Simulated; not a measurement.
## The self-interstitial O_i (6-fold void) in Ga2O3 (R-3c) at charge −2

Aim: the structure, spin and electronic states of O_i (6-fold void) in Ga2O3 (R-3c) with charge −2. The model is a cell of 80 host atoms with 1 O put in.

Calculated with an electronic-structure code; plane-wave PAW DFT, PBEsol; relaxation and single points of a defect supercell at fixed charge in a uniform background.

## 1. The starting structure

The cell holds 81 atoms: 32 Ga and 49 O. Its edges and angles: a = 10.665 Å, b = 10.665 Å, c = 10.665 Å, α = 55.9°, β = 55.9°, γ = 55.9°. It derives from Ga2O3 (space group R-3c). Nearest the centre at fractional (0.011, 0.009, 0.480): O81 at 0.00 Å, Ga61 at 1.95 Å, Ga13 at 1.95 Å, O49 at 1.95 Å, O6 at 1.95 Å, O55 at 2.08 Å, O28 at 2.08 Å, O80 at 2.21 Å. The cell carries charge −2.

Screening for the image-charge correction: ε∞ = (4.48, 4.48, 4.34), ε0 = (13.08, 13.08, 18.82), from a response run on this crystal (DFPT, PBEsol) at that run's own cell.

The cell's shortest repeat is 10.0 Å.

## 2. Geometry, PBEsol

Each atom starts 0.05 Å or so off its site in a random direction. Forces are taken at one point at (¼, ¼, ¼). The cell holds 2 electrons more than the neutral one, with a uniform background that keeps it neutral on the whole.

A first try with fixed occupations did not converge (60 cycles in all, 80 s). This run has a Fermi–Dirac width of 0.01 eV.

The input, qm2.relax_smeared/input.yaml:

```yaml
crystal:
  lattice:
    - [5.00103267, 2.88734759, 8.96582704]
    - [-5.00103267, 2.88734759, 8.96582704]
    - [0.0, -5.77469509, 8.96582708]
  atoms:
    - { symbol: Ga, position: [0.42786234, 0.42786234, 0.42786234] }
    - { symbol: Ga, position: [0.32213766, 0.32213766, 0.32213766] }
    - { symbol: Ga, position: [0.07213766, 0.07213766, 0.07213766] }
    - { symbol: Ga, position: [0.17786234, 0.17786234, 0.17786234] }
    - { symbol: O, position: [0.375, 0.2236078, 0.0263922] }
    - { symbol: O, position: [0.2236078, 0.0263922, 0.375] }
    - { symbol: O, position: [0.0263922, 0.375, 0.2236078] }
    - { symbol: O, position: [0.125, 0.2763922, 0.4736078] }
    - { symbol: O, position: [0.4736078, 0.125, 0.2763922] }
    - { symbol: O, position: [0.2763922, 0.4736078, 0.125] }
    - { symbol: Ga, position: [0.42786234, 0.42786234, 0.92786234] }
    - { symbol: Ga, position: [0.32213766, 0.32213766, 0.82213766] }
    - { symbol: Ga, position: [0.07213766, 0.07213766, 0.57213766] }
    - { symbol: Ga, position: [0.17786234, 0.17786234, 0.67786234] }
    - { symbol: O, position: [0.375, 0.2236078, 0.5263922] }
    - { symbol: O, position: [0.2236078, 0.0263922, 0.875] }
    - { symbol: O, position: [0.0263922, 0.375, 0.7236078] }
    - { symbol: O, position: [0.125, 0.2763922, 0.9736078] }
    - { symbol: O, position: [0.4736078, 0.125, 0.7763922] }
    - { symbol: O, position: [0.2763922, 0.4736078, 0.625] }
    - { symbol: Ga, position: [0.42786234, 0.92786234, 0.42786234] }
    - { symbol: Ga, position: [0.32213766, 0.82213766, 0.32213766] }
    - { symbol: Ga, position: [0.07213766, 0.57213766, 0.07213766] }
    - { symbol: Ga, position: [0.17786234, 0.67786234, 0.17786234] }
    - { symbol: O, position: [0.375, 0.7236078, 0.0263922] }
    - { symbol: O, position: [0.2236078, 0.5263922, 0.375] }
    - { symbol: O, position: [0.0263922, 0.875, 0.2236078] }
    - { symbol: O, position: [0.125, 0.7763922, 0.4736078] }
    - { symbol: O, position: [0.4736078, 0.625, 0.2763922] }
    - { symbol: O, position: [0.2763922, 0.9736078, 0.125] }
    - { symbol: Ga, position: [0.42786234, 0.92786234, 0.92786234] }
    - { symbol: Ga, position: [0.32213766, 0.82213766, 0.82213766] }
    - { symbol: Ga, position: [0.07213766, 0.57213766, 0.57213766] }
    - { symbol: Ga, position: [0.17786234, 0.67786234, 0.67786234] }
    - { symbol: O, position: [0.375, 0.7236078, 0.5263922] }
    - { symbol: O, position: [0.2236078, 0.5263922, 0.875] }
    - { symbol: O, position: [0.0263922, 0.875, 0.7236078] }
    - { symbol: O, position: [0.125, 0.7763922, 0.9736078] }
    - { symbol: O, position: [0.4736078, 0.625, 0.7763922] }
    - { symbol: O, position: [0.2763922, 0.9736078, 0.625] }
    - { symbol: Ga, position: [0.92786234, 0.42786234, 0.42786234] }
    - { symbol: Ga, position: [0.82213766, 0.32213766, 0.32213766] }
    - { symbol: Ga, position: [0.57213766, 0.07213766, 0.07213766] }
    - { symbol: Ga, position: [0.67786234, 0.17786234, 0.17786234] }
    - { symbol: O, position: [0.875, 0.2236078, 0.0263922] }
    - { symbol: O, position: [0.7236078, 0.0263922, 0.375] }
    - { symbol: O, position: [0.5263922, 0.375, 0.2236078] }
    - { symbol: O, position: [0.625, 0.2763922, 0.4736078] }
    - { symbol: O, position: [0.9736078, 0.125, 0.2763922] }
    - { symbol: O, position: [0.7763922, 0.4736078, 0.125] }
    - { symbol: Ga, position: [0.92786234, 0.42786234, 0.92786234] }
    - { symbol: Ga, position: [0.82213766, 0.32213766, 0.82213766] }
    - { symbol: Ga, position: [0.57213766, 0.07213766, 0.57213766] }
    - { symbol: Ga, position: [0.67786234, 0.17786234, 0.67786234] }
    - { symbol: O, position: [0.875, 0.2236078, 0.5263922] }
    - { symbol: O, position: [0.7236078, 0.0263922, 0.875] }
    - { symbol: O, position: [0.5263922, 0.375, 0.7236078] }
    - { symbol: O, position: [0.625, 0.2763922, 0.9736078] }
    - { symbol: O, position: [0.9736078, 0.125, 0.7763922] }
    - { symbol: O, position: [0.7763922, 0.4736078, 0.625] }
    - { symbol: Ga, position: [0.92786234, 0.92786234, 0.42786234] }
    - { symbol: Ga, position: [0.82213766, 0.82213766, 0.32213766] }
    - { symbol: Ga, position: [0.57213766, 0.57213766, 0.07213766] }
    - { symbol: Ga, position: [0.67786234, 0.67786234, 0.17786234] }
    - { symbol: O, position: [0.875, 0.7236078, 0.0263922] }
    - { symbol: O, position: [0.7236078, 0.5263922, 0.375] }
    - { symbol: O, position: [0.5263922, 0.875, 0.2236078] }
    - { symbol: O, position: [0.625, 0.7763922, 0.4736078] }
    - { symbol: O, position: [0.9736078, 0.625, 0.2763922] }
    - { symbol: O, position: [0.7763922, 0.9736078, 0.125] }
    - { symbol: Ga, position: [0.92786234, 0.92786234, 0.92786234] }
    - { symbol: Ga, position: [0.82213766, 0.82213766, 0.82213766] }
    - { symbol: Ga, position: [0.57213766, 0.57213766, 0.57213766] }
    - { symbol: Ga, position: [0.67786234, 0.67786234, 0.67786234] }
    - { symbol: O, position: [0.875, 0.7236078, 0.5263922] }
    - { symbol: O, position: [0.7236078, 0.5263922, 0.875] }
    - { symbol: O, position: [0.5263922, 0.875, 0.7236078] }
    - { symbol: O, position: [0.625, 0.7763922, 0.9736078] }
    - { symbol: O, position: [0.9736078, 0.625, 0.7763922] }
    - { symbol: O, position: [0.7763922, 0.9736078, 0.625] }
    - { symbol: O, position: [0.011448, 0.008816, 0.479736] }
  host:
    repeats: [2, 2, 2]
    atoms:
      - { symbol: Ga, position: [0.85572467, 0.85572467, 0.85572467] }
      - { symbol: Ga, position: [0.64427533, 0.64427533, 0.64427533] }
      # ... 8 more atoms of the perfect host
total_charge: -2
basis:
  ecutwfc: 420
  xc_grid: 2
hamiltonian:
  xc: pbesol
  pseudopotentials: { kind: paw, paw: { folder: soft_1 }, xc_functional: pbe }
kpoints:
  mp_grid: { grid: [1, 1, 1], shift: [0.25, 0.25, 0.25] }
scf:
  occupations: { method: fermi_dirac, width: 0.01 }
  max_iter: 60
output:
  forces: true
  charged_corrections:
    epsilon: [4.48, 4.48, 4.34]
    static_epsilon: [13.08, 13.08, 18.82]
    defect_position: [0.011448, 0.008816, 0.479736]
relax:
  f_tol: 0.02
  max_steps: 80
  random_displacement: { amplitude: 0.05, seed: 8926 }
checkpoint:
  write: "../qm2.relax_smeared.run"
  compress: false
  write_wavefunctions: true
  write_every: 100000
```

Run with:

```
$ dft run input.yaml --threads 4 --pin off --max-ram 15073MiB --backend cpu --events-out ev --progress --plain --runs-dir out
```

Numbers of over 12 decimals in the logs are rounded to 6 here.

What it wrote:

```text
[... repeated set-up lines and file paths are left out, and long positions are rounded to six places ...]
Engine: dft, aarch64-unknown-linux-gnu
Pseudopotentials: kind: paw
Pseudopotential: Ga, paw, valence charge 13, recommended cutoff 420 eV (normal), soft_1/Ga.paw
Pseudopotential: O, paw, valence charge 6, recommended cutoff 420 eV (normal), soft_1/O.paw
Functional definition: PBEsol
  exchange = pbesol_x
  correlation = pbesol_c
Crystal: 81 atoms, lattice volume = 776.784 Å³
Basis set: ecut = 420 eV, 15215 PW (Γ), exchange–correlation on 144×144×144 points (8 copies of the dense FFT grid, shifted against one another)
Bands: 437, of which v1, the nominal top of the filled ones, is band 356 counted from 1 (355 counted from 0)
Symmetry: 1 space group operations
k-points: 1
Non-local potential: Ga, projectors of the file, l = 0: 2, l = 1: 2, l = 2: 3, l = 3: 1
Non-local potential: O, projectors of the file, l = 0: 2, l = 1: 2, l = 2: 1
PAW form: soft (Blöchl's): semilocal exchange-correlation on the pseudo side does not see the compensation charge
PAW frozen core: Ga, regenerated for the run's functional, and the local potential with it (the file was generated under x = pbe(κ = 0.804, μ = 0.219515), c = pbe(β = 0.066725))
PAW frozen core: O, regenerated for the run's functional, and the local potential with it (the file was generated under x = pbe(κ = 0.804, μ = 0.219515), c = pbe(β = 0.066725))
PAW one-centre angular grid: Ga, 590 points (default); XC on 64 Gauss nodes
PAW one-centre angular grid: O, 110 points (default); XC on 64 Gauss nodes
Initial density: superposition of atomic densities (chi_scale 0.1, normalization cell, long waves kept (reshape's long-wave potential 0.29 eV rms))
Initial wavefunctions: pseudopotential atomic-orbital guess
Functional: x = pbesol(κ = 0.804, μ = 0.123457), c = pbesol(β = 0.046)
SCF iter   1: F=—  HF=-147272.489803 eV  |F-HF|=—  |Δ(HF+E_count)|=         —  Δρ=1.12e-1  dr2=4.59e1  ethr=3.10e-3  ⟨swp⟩=5.0  Hψ=1398  notcnv=0  defer=18
preconditioner: auto → Resta (q_TF=auto, 2.689 Å⁻¹)  ε∞=4.6  [insulator: Δε(μ)=0.163 eV  Ē_g=18.761 eV  σ=0.010 eV  W_gap=1.00  n_scr=276 (ndim 8)  ℏωp=35.6 eV  f_vac=0.000  D(μ)=0.11/eV (n_scr^D=0)  ε∞_Penn≈4.6]
SCF iter   2: F=—  HF=-147263.958857 eV  |F-HF|=—  |Δ(HF+E_count)|=    8.53e0  Δρ=5.94e-2  dr2=1.27e1  ethr=3.10e-3  ⟨swp⟩=2.0  Hψ=817  notcnv=0  defer=74
SCF iter   3: F=—  HF=-147261.089568 eV  |F-HF|=—  |Δ(HF+E_count)|=    2.87e0  Δρ=3.82e-2  dr2=4.78e0  ethr=1.78e-3  ⟨swp⟩=2.0  Hψ=816  notcnv=0  defer=76
SCF iter   4: F=—  HF=-147260.591269 eV  |F-HF|=—  |Δ(HF+E_count)|=   4.98e-1  Δρ=2.93e-2  dr2=1.08e1  ethr=6.72e-4  ⟨swp⟩=2.0  Hψ=816  notcnv=0  defer=76
SCF iter   5: F=—  HF=-147260.024383 eV  |F-HF|=—  |Δ(HF+E_count)|=   5.67e-1  Δρ=2.91e-2  dr2=3.61e0  ethr=6.72e-4  ⟨swp⟩=3.0  Hψ=674  notcnv=0  defer=76
SCF iter   6: F=—  HF=-147259.918117 eV  |F-HF|=—  |Δ(HF+E_count)|=   1.06e-1  Δρ=2.12e-2  dr2=6.49e0  ethr=5.08e-4  ⟨swp⟩=2.0  Hψ=818  notcnv=0  defer=74
SCF iter   7: F=—  HF=-147259.773898 eV  |F-HF|=—  |Δ(HF+E_count)|=   1.44e-1  Δρ=1.59e-2  dr2=3.53e0  ethr=5.08e-4  ⟨swp⟩=1.0  Hψ=363  notcnv=0  defer=74
SCF iter   8: F=—  HF=-147259.906136 eV  |F-HF|=—  |Δ(HF+E_count)|=   1.32e-1  Δρ=2.90e-2  dr2=4.27e0  ethr=4.96e-4  ⟨swp⟩=2.0  Hψ=367  notcnv=0  defer=74
SCF iter   9: F=—  HF=-147259.852037 eV  |F-HF|=—  |Δ(HF+E_count)|=   5.41e-2  Δρ=2.54e-2  dr2=3.69e0  ethr=4.96e-4  ⟨swp⟩=2.0  Hψ=504  notcnv=0  defer=74
SCF iter  10: F=—  HF=-147259.804291 eV  |F-HF|=—  |Δ(HF+E_count)|=   4.77e-2  Δρ=2.08e-2  dr2=2.82e0  ethr=4.96e-4  ⟨swp⟩=1.0  Hψ=363  notcnv=0  defer=74
SCF iter  11: F=—  HF=-147259.760230 eV  |F-HF|=—  |Δ(HF+E_count)|=   4.41e-2  Δρ=1.25e-2  dr2=1.48e0  ethr=3.97e-4  ⟨swp⟩=1.0  Hψ=363  notcnv=0  defer=74
SCF iter  12: F=—  HF=-147259.742118 eV  |F-HF|=—  |Δ(HF+E_count)|=   1.81e-2  Δρ=5.65e-3  dr2=3.19e-1  ethr=2.07e-4  ⟨swp⟩=1.0  Hψ=363  notcnv=0  defer=74
SCF iter  13: F=—  HF=-147259.743703 eV  |F-HF|=—  |Δ(HF+E_count)|=   1.59e-3  Δρ=8.27e-3  dr2=2.76e-1  ethr=4.47e-5  ⟨swp⟩=1.0  Hψ=363  notcnv=0  defer=74
SCF iter  14: F=—  HF=-147259.739395 eV  |F-HF|=—  |Δ(HF+E_count)|=   4.31e-3  Δρ=3.61e-3  dr2=4.76e-2  ethr=3.88e-5  ⟨swp⟩=1.0  Hψ=363  notcnv=0  defer=74
SCF iter  15: F=—  HF=-147259.738516 eV  |F-HF|=—  |Δ(HF+E_count)|=   8.79e-4  Δρ=1.05e-3  dr2=7.18e-3  ethr=6.69e-6  ⟨swp⟩=1.0  Hψ=363  notcnv=0  defer=74
SCF iter  16: F=—  HF=-147259.737614 eV  |F-HF|=—  |Δ(HF+E_count)|=   9.02e-4  Δρ=7.00e-4  dr2=6.12e-3  ethr=1.01e-6  ⟨swp⟩=1.0  Hψ=363  notcnv=0  defer=74
SCF iter  17: F=—  HF=-147259.737563 eV  |F-HF|=—  |Δ(HF+E_count)|=   5.08e-5  Δρ=1.96e-4  dr2=1.51e-4  ethr=8.60e-7  ⟨swp⟩=1.0  Hψ=363  notcnv=0  defer=74
SCF iter  18: F=—  HF=-147259.737562 eV  |F-HF|=—  |Δ(HF+E_count)|=   1.54e-6  Δρ=1.46e-4  dr2=6.04e-5  ethr=2.12e-8  ⟨swp⟩=1.0  Hψ=363  notcnv=0  defer=74
SCF iter  19: F=—  HF=-147259.737561 eV  |F-HF|=—  |Δ(HF+E_count)|=   1.16e-6  Δρ=7.54e-5  dr2=2.00e-5  ethr=8.48e-9  ⟨swp⟩=1.0  Hψ=363  notcnv=0  defer=74
SCF iter  20: F=—  HF=-147259.737560 eV  |F-HF|=—  |Δ(HF+E_count)|=   2.33e-7  Δρ=5.41e-5  dr2=1.24e-5  ethr=1.40e-9  ⟨swp⟩=3.0  Hψ=1106  notcnv=0
SCF iter  21: F=-147259.737559 eV  HF=-147259.737560 eV  |F-HF|=1.01e-6  |Δ(HF+E_count)|=   1.95e-7  Δρ=1.79e-5  dr2=1.30e-6  ethr=1.40e-9  ⟨swp⟩=2.0  Hψ=795  notcnv=0
SCF 1 converged in 21 iterations: F = -147259.737559 eV  dr2 = 1.30e-6
  greatest PAW one-centre occupation: 0.998 electrons in one spin orbital (limit 2), on the Ga atom at site 73 (counted from 0), in its partial waves of l = 2
relax step   1: F+E_penalty+E_count = -147259.73755912 eV  Δ(F+E_penalty+E_count) = +0.000e0 eV  max|allowed force component| = 3.627e0 eV/Å  Δτ_max = 0.0000 Å  (21 SCF iters, dr2 threshold 1.00e-5 eV, accepted)
[... the SCF cycles and remarks between the steps are left out from here to the last step ...]
relax step   2: F+E_penalty+E_count = -147263.01553856 eV  Δ(F+E_penalty+E_count) = -3.278e0 eV  max|allowed force component| = 2.295e0 eV/Å  Δτ_max = 0.1712 Å  (17 SCF iters, dr2 threshold 1.00e-4 eV, accepted)
relax step   3: F+E_penalty+E_count = -147265.29405016 eV  Δ(F+E_penalty+E_count) = -2.279e0 eV  max|allowed force component| = 1.565e0 eV/Å  Δτ_max = 0.1895 Å  (7 SCF iters, dr2 threshold 1.00e-4 eV, accepted)
relax step   4: F+E_penalty+E_count = -147265.25308446 eV  Δ(F+E_penalty+E_count) = +4.097e-2 eV  max|allowed force component| = 2.993e0 eV/Å  Δτ_max = 0.1989 Å  (7 SCF iters, dr2 threshold 1.00e-4 eV, rejected (line search))
relax step   5: F+E_penalty+E_count = -147265.51805169 eV  Δ(F+E_penalty+E_count) = -2.240e-1 eV  max|allowed force component| = 1.943e-1 eV/Å  Δτ_max = 0.0957 Å  (9 SCF iters, accepted)
relax step   6: F+E_penalty+E_count = -147265.55700746 eV  Δ(F+E_penalty+E_count) = -3.896e-2 eV  max|allowed force component| = 4.980e-1 eV/Å  Δτ_max = 0.0658 Å  (7 SCF iters, dr2 threshold 2.36e-6 eV, accepted)
relax step   7: F+E_penalty+E_count = -147265.65154220 eV  Δ(F+E_penalty+E_count) = -9.453e-2 eV  max|allowed force component| = 8.780e-1 eV/Å  Δτ_max = 0.1500 Å  (6 SCF iters, dr2 threshold 1.55e-5 eV, accepted)
relax step   8: F+E_penalty+E_count = -147265.86124003 eV  Δ(F+E_penalty+E_count) = -2.097e-1 eV  max|allowed force component| = 8.456e-1 eV/Å  Δτ_max = 0.2000 Å  (7 SCF iters, dr2 threshold 1.00e-4 eV, accepted)
relax step   9: F+E_penalty+E_count = -147266.04454119 eV  Δ(F+E_penalty+E_count) = -1.833e-1 eV  max|allowed force component| = 1.332e0 eV/Å  Δτ_max = 0.1957 Å  (6 SCF iters, dr2 threshold 1.00e-4 eV, accepted)
relax step  10: F+E_penalty+E_count = -147266.38104063 eV  Δ(F+E_penalty+E_count) = -3.365e-1 eV  max|allowed force component| = 9.477e-1 eV/Å  Δτ_max = 0.2000 Å  (6 SCF iters, dr2 threshold 1.00e-4 eV, accepted)
relax step  11: F+E_penalty+E_count = -147266.65103961 eV  Δ(F+E_penalty+E_count) = -2.700e-1 eV  max|allowed force component| = 4.562e-1 eV/Å  Δτ_max = 0.2000 Å  (6 SCF iters, dr2 threshold 1.00e-4 eV, accepted)
relax step  12: F+E_penalty+E_count = -147266.76715261 eV  Δ(F+E_penalty+E_count) = -1.161e-1 eV  max|allowed force component| = 7.298e-2 eV/Å  Δτ_max = 0.1431 Å  (6 SCF iters, dr2 threshold 4.82e-5 eV, accepted)
SCF iter   1: F=—  HF=-147266.770401 eV  |F-HF|=—  |Δ(HF+E_count)|=         —  Δρ=1.04e-3  dr2=2.80e-3  ethr=4.12e-6  ⟨swp⟩=6.0  Hψ=1215  notcnv=0  defer=75
SCF iter   2: F=—  HF=-147266.769677 eV  |F-HF|=—  |Δ(HF+E_count)|=   7.24e-4  Δρ=5.14e-4  dr2=6.80e-4  ethr=3.94e-7  ⟨swp⟩=2.0  Hψ=811  notcnv=0  defer=75
SCF iter   3: F=—  HF=-147266.769594 eV  |F-HF|=—  |Δ(HF+E_count)|=   8.30e-5  Δρ=1.02e-4  dr2=6.30e-5  ethr=9.55e-8  ⟨swp⟩=2.0  Hψ=672  notcnv=0  defer=75
SCF iter   4: F=—  HF=-147266.768742 eV  |F-HF|=—  |Δ(HF+E_count)|=   8.52e-4  Δρ=3.53e-5  dr2=8.18e-6  ethr=8.85e-9  ⟨swp⟩=2.0  Hψ=717  notcnv=0  defer=75
SCF iter   5: F=—  HF=-147266.768744 eV  |F-HF|=—  |Δ(HF+E_count)|=   1.49e-6  Δρ=1.41e-5  dr2=1.28e-6  ethr=1.15e-9  ⟨swp⟩=2.0  Hψ=678  notcnv=0  defer=75
SCF iter   6: F=—  HF=-147266.768744 eV  |F-HF|=—  |Δ(HF+E_count)|=   2.13e-7  Δρ=3.99e-6  dr2=1.15e-7  ethr=1.80e-10  ⟨swp⟩=2.0  Hψ=717  notcnv=0  defer=75
SCF iter   7: F=-147266.768744 eV  HF=-147266.768744 eV  |F-HF|=4.16e-9  |Δ(HF+E_count)|=  7.86e-10  Δρ=1.28e-6  dr2=1.26e-8  ethr=1.40e-11  ⟨swp⟩=3.0  Hψ=1153  notcnv=0
SCF 13 converged in 7 iterations: F = -147266.768744 eV  dr2 = 1.26e-8
relax step  13: F+E_penalty+E_count = -147266.76874372 eV  Δ(F+E_penalty+E_count) = -1.591e-3 eV  max|allowed force component| = 4.670e-3 eV/Å  Δτ_max = 0.0083 Å  (7 SCF iters, accepted)
NSCF: frozen V_eff on 1 k-points
the band table was solved once a step of the walk had ended and its energy, with any forces and stress, was formed, with the checks that follow a solve (1496 applications of the Hamiltonian). They found nothing against the state; [...]
SCF converged after 7 iterations
Free energy (F): -147266.768744 eV
Harris-Foulkes:  -147266.768744 eV  (|F-HF|=4.16e-9)
Internal energy: -147266.768744 eV  (E = F + TS)
E sigma→0 (E₀):  -147266.768744 eV
Fermi energy:    11.125371 eV
--- Per-component energies (eV) ---
  E_band       = 48.034727
  E_kinetic    = 11916.954884
  E_local      = -51095.372759  (includes V_loc(G=0)·N_el)
  E_nonlocal   = -152.056381
  E_hartree    = 30669.179281
  E_xc         = -5462.694909
  E_vxc        = -6237.179237  (∫ρ·V_xc dr)
  E_paw        = -70492.340339  (= ΣΔE_a)
  E_vpaw       = -15722.707110  (= ΣTr[D̂ρ^β])
  E_aug_tail   = 0.032171  (compensation charges beyond the density's cutoff)
  E_ewald      = -62679.815131
  E_core_change = 29.344439  (= ΣΔE_core)
  E_smearing   = -0.000000  (= −TS)
  E_closure    = 0.000000  (closes the sum)
  E_deformation_potential = -37.328055  (in the stress; not in F)
  Σ components = -147266.768744   (vs F -147266.768744, Δ=0.00e0)
--- Forces (eV/Å), atoms counted from 1 ---
  atom   1  Ga     0.00213710     0.00123910     0.00062227
  atom   2  Ga    -0.00037130    -0.00363874     0.00218977
  [... 1 atom left out ...]
  atom   4  Ga     0.00085814    -0.00093148     0.00091391
  [... 1 atom left out ...]
  atom   6  O     -0.00075680     0.00049309    -0.00104140
  [... 6 atoms left out ...]
  atom  13  Ga     0.00202705     0.00222269    -0.00053596
  [... 14 atoms left out ...]
  atom  28  O      0.00052315     0.00020399    -0.00109012
  [... 8 atoms left out ...]
  atom  37  O      0.00225021    -0.00235727    -0.00013623
  [... 11 atoms left out ...]
  atom  49  O     -0.00048692    -0.00124642    -0.00312812
  [... 5 atoms left out ...]
  atom  55  O     -0.00141680    -0.00159618    -0.00042510
  [... 5 atoms left out ...]
  atom  61  Ga    -0.00184476     0.00105215     0.00095595
  [... 18 atoms left out ...]
  atom  80  O      0.00097754    -0.00207196     0.00022164
  atom  81  O      0.00268498     0.00182666    -0.00026559
  max |Σ_I F_I| component: 1.14e-5 eV/Å
--- Charged-cell corrections in eV (Makov–Payne, q = -2.000 e, ε = [13.080, 13.080, 18.820]) ---
  F (periodic)     = -147266.768744  (uncorrected; the corrections below are reported, never added to it)
  E_corr1          = +0.612198  (monopole, q²α_M/2ε̄L, of the cell on which ε is isotropic)
  F Makov-Payne    = -147266.156546  (F + E_corr1; no measured alignment; for a localised charge, not one spread in a band: unchecked)
  no potential alignment in this run, which stands beside a crystal: run the host's input off dft write-host-input, and read the two finished runs by dft place-levels (neither reads a slab, a wire or a sheet, whose cell leaves a vacuum)
--- Band table (eV) ---
  k-point 0: bands = ["-9.8406", "-9.3724", "-9.0749", "-9.0299", [... 429 left out ...] "20.8430", "20.9670", "20.9797", "21.0825"]
--- Relaxed structure (13 steps of the walk, 12 accepted, 0 SCFs on fresh bases) ---
  F+E_penalty+E_count = -147266.76874372 eV   max|allowed force component| = 4.670e-3 eV/Å
  atoms:
    - { symbol: Ga, position: [0.429143, 0.425203, 0.432182] }
    - { symbol: Ga, position: [0.327546, 0.319576, 0.321159] }
    [... 1 atom left out ...]
    - { symbol: Ga, position: [0.184880, 0.170040, 0.190557] }
    [... 1 atom left out ...]
    - { symbol: O, position: [0.260343, 0.014359, 0.376083] }
    [... 6 atoms left out ...]
    - { symbol: Ga, position: [0.063063, 0.073839, 0.553554] }
    [... 14 atoms left out ...]
    - { symbol: O, position: [0.131253, 0.772093, 0.472785] }
    [... 8 atoms left out ...]
    - { symbol: O, position: [0.029024, 0.874474, 0.720180] }
    [... 11 atoms left out ...]
    - { symbol: O, position: [0.872925, 0.144682, 0.246555] }
    [... 5 atoms left out ...]
    - { symbol: O, position: [0.853916, 0.240376, 0.565941] }
    [... 5 atoms left out ...]
    - { symbol: Ga, position: [0.936021, 0.941966, 0.423517] }
    [... 18 atoms left out ...]
    - { symbol: O, position: [0.773089, 0.973727, 0.628466] }
    - { symbol: O, position: [0.006566, 0.102575, 0.380476] }
```

Run time: 5.3 min. Hardware: 4 threads of Arm Neoverse V2, shared host; peak memory 2.2 GiB; 20 min of CPU time.

(Part 1 of 2 ends here.)

[Logs are printed without paths, hosts, clocks, repeated set-up lines and the standing remarks that a program may print on its own settings, such as how far it seeks lower states.]

[Hosts, paths, dates, database ids (printed as entryN), source tags and the programs' standing remarks are cut or masked in the printed files.]

[A defect's name tells the site on which it was built; relaxed atoms can leave that site.]

[For some hosts the program warned that the k-mesh of the response run may be too coarse for force constants and the static dielectric constant; such warnings are not shown here.]
